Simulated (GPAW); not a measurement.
Consider NaClO4 (I-42m).

```cif
data_structure
_symmetry_space_group_name_H-M 'P 1'
_symmetry_Int_Tables_number 1
_cell_length_a 4.6980
_cell_length_b 4.6980
_cell_length_c 4.6980
_cell_angle_alpha 116.771
_cell_angle_beta 116.771
_cell_angle_gamma 95.690
_cell_volume 76.49
loop_
_atom_site_label
_atom_site_type_symbol
_atom_site_fract_x
_atom_site_fract_y
_atom_site_fract_z
_atom_site_occupancy
Cl1 Cl 0.00000 0.00000 0.00000 1
Na2 Na 0.50000 0.50000 0.00000 1
O3 O 0.69785 0.69785 0.66336 1
O4 O 0.30215 0.96550 0.00000 1
O5 O 0.96550 0.30215 0.00000 1
O6 O 0.03450 0.03450 0.33664 1
```

Absorber: atom 1, with 4 O at 1.44 Å (tetrahedral, site symmetry -42m). Method: GPAW, LDA, full core hole (charged cell), 12-atom cell with 4.9 Å between holes, 5×5×4 k points, dipole transitions, Gaussian full width 0.9 eV up to 4 eV, rising linearly to 3.5 eV at 25 eV.

Q: Where do the maxima of the Cl K edge fall?

Main maxima up to 24 eV above the zero (height): 0.5 eV (12.90), 11.5 eV (0.84) and 17.5 eV (1.07). A K edge sees empty p states on the absorber. The total-energy difference plus the lowest empty eigenvalue puts the zero at 2836.70 eV. One term is added: -17.80 eV, since the hole is spin-paired here and a spin-polarised one costs that much less in the free atom (computed apart). The photon energy is then 2818.90 eV. The functional and the charged cell's background leave an error in such absolute values: in the free atom LDA prices this hole 9.7 eV below PBE (computed apart), and PBE is itself good to a few eV.

The Cl K spectrum (energy from the lowest empty level; intensity scaled to a mean of 1 over the first 20 eV; polarised curves are means over the symmetry-equivalent atoms):

| E (eV) | isotropic | ε ⊥ c | ε ∥ c |
| --- | --- | --- | --- |
| -2.0 | 0.00 | 0.00 | 0.00 |
| -1.5 | 0.00 | 0.00 | 0.00 |
| -1.0 | 0.01 | 0.01 | 0.01 |
| -0.5 | 0.54 | 0.50 | 0.61 |
| 0.0 | 5.99 | 5.79 | 6.39 |
| 0.5 | 12.90 | 12.88 | 12.94 |
| 1.0 | 5.30 | 5.45 | 4.99 |
| 1.5 | 0.41 | 0.44 | 0.36 |
| 2.0 | 0.01 | 0.01 | 0.00 |
| 2.5 | 0.00 | 0.00 | 0.00 |
| 3.0 | 0.00 | 0.00 | 0.00 |
| 3.5 | 0.01 | 0.01 | 0.01 |
| 4.0 | 0.04 | 0.04 | 0.03 |
| 4.5 | 0.06 | 0.06 | 0.05 |
| 5.0 | 0.04 | 0.04 | 0.05 |
| 5.5 | 0.04 | 0.03 | 0.05 |
| 6.0 | 0.03 | 0.02 | 0.04 |
| 6.5 | 0.02 | 0.02 | 0.03 |
| 7.0 | 0.04 | 0.04 | 0.05 |
| 7.5 | 0.10 | 0.08 | 0.13 |
| 8.0 | 0.21 | 0.19 | 0.25 |
| 8.5 | 0.37 | 0.38 | 0.34 |
| 9.0 | 0.52 | 0.58 | 0.40 |
| 9.5 | 0.62 | 0.68 | 0.51 |
| 10.0 | 0.70 | 0.72 | 0.68 |
| 10.5 | 0.78 | 0.74 | 0.85 |
| 11.0 | 0.83 | 0.75 | 0.97 |
| 11.5 | 0.84 | 0.75 | 1.01 |
| 12.0 | 0.82 | 0.76 | 0.94 |
| 12.5 | 0.75 | 0.74 | 0.78 |
| 13.0 | 0.66 | 0.69 | 0.59 |
| 13.5 | 0.58 | 0.62 | 0.48 |
| 14.0 | 0.54 | 0.56 | 0.50 |
| 14.5 | 0.57 | 0.53 | 0.63 |
| 15.0 | 0.63 | 0.54 | 0.81 |
| 15.5 | 0.73 | 0.61 | 0.97 |
| 16.0 | 0.84 | 0.74 | 1.05 |
| 16.5 | 0.95 | 0.90 | 1.05 |
| 17.0 | 1.04 | 1.06 | 0.99 |
| 17.5 | 1.07 | 1.17 | 0.89 |
| 18.0 | 1.03 | 1.16 | 0.77 |
| 18.5 | 0.92 | 1.05 | 0.65 |
| 19.0 | 0.77 | 0.87 | 0.57 |
| 19.5 | 0.62 | 0.68 | 0.51 |
| 20.0 | 0.50 | 0.52 | 0.47 |
| 20.5 | 0.41 | 0.40 | 0.44 |
| 21.0 | 0.35 | 0.32 | 0.40 |
| 21.5 | 0.29 | 0.26 | 0.36 |
| 22.0 | 0.25 | 0.22 | 0.30 |
| 22.5 | 0.21 | 0.19 | 0.25 |
| 23.0 | 0.19 | 0.17 | 0.21 |
| 23.5 | 0.17 | 0.16 | 0.18 |
| 24.0 | 0.16 | 0.16 | 0.17 |
| 24.5 | 0.16 | 0.16 | 0.17 |
| 25.0 | 0.17 | 0.16 | 0.18 |
| 25.5 | 0.18 | 0.17 | 0.20 |
| 26.0 | 0.19 | 0.17 | 0.22 |
| 26.5 | 0.20 | 0.18 | 0.23 |
| 27.0 | 0.21 | 0.20 | 0.25 |
| 27.5 | 0.23 | 0.21 | 0.26 |
| 28.0 | 0.24 | 0.23 | 0.27 |
| 28.5 | 0.25 | 0.24 | 0.27 |
| 29.0 | 0.25 | 0.25 | 0.27 |
| 29.5 | 0.26 | 0.25 | 0.26 |
| 30.0 | 0.26 | 0.26 | 0.26 |
| 30.5 | 0.26 | 0.26 | 0.26 |
| 31.0 | 0.26 | 0.26 | 0.26 |
| 31.5 | 0.27 | 0.27 | 0.27 |
| 32.0 | 0.28 | 0.27 | 0.28 |

The holes are only 4.9 Å apart, so the shape is probably not converged with cell size; no larger cell was run here. The mesh is coarse (0.26 Å⁻¹ between points), so small maxima may be mesh ripples. The structure is a computed Materials Project entry and may be a hypothetical form.

Wall times in the study that this comes from, which may hold more runs than are used here (GPAW, LDA, NaClO4, cutoff 500 eV), all on 4 MPI ranks of Intel Xeon 6975P-C (Granite Rapids), shared host:

| run | atoms | k-mesh | spectrum's k-mesh | empty bands | core hole | wall time |
| --- | --- | --- | --- | --- | --- | --- |
| SCF | 6 | 7×7×7 | – | – | – | 6.9 s |
| core-level spectrum | 6 | 7×7×7 | 7×7×7 | 49 | – | 14 s |
| SCF | 12 | 4×4×3 | – | – | – | 9.8 s |
| core-level spectrum | 12 | 4×4×3 | 5×5×4 | 94 | FCH | 32 s |
| core-level spectrum | 12 | 4×4×3 | 5×5×4 | 94 | HCH | 32 s |
| SCF | 12 | 3×3×2 | – | – | – | 6.5 s |
| core-level spectrum | 12 | 3×3×2 | 5×5×4 | 94 | FCH | 28 s |

[Banner, clock and machine lines of the logs are left out without a mark of their own.]

[Logs are printed without paths, hosts, clocks, repeated set-up lines and the standing remarks that a program may print on its own settings, such as how far it seeks lower states.]

[Hosts, paths, dates, database ids (printed as entryN), source tags and the programs' standing remarks are cut or masked in the printed files.]

[Lists of maxima count a maximum above −3 eV only where it reaches 4 % of the highest in the window and stands out from its surroundings by 2 % of it (1.5 % where it reaches 55 %); shoulders and weaker maxima are passed over, and of the rest the first, up to two pre-edge ones and the few strongest are named.]
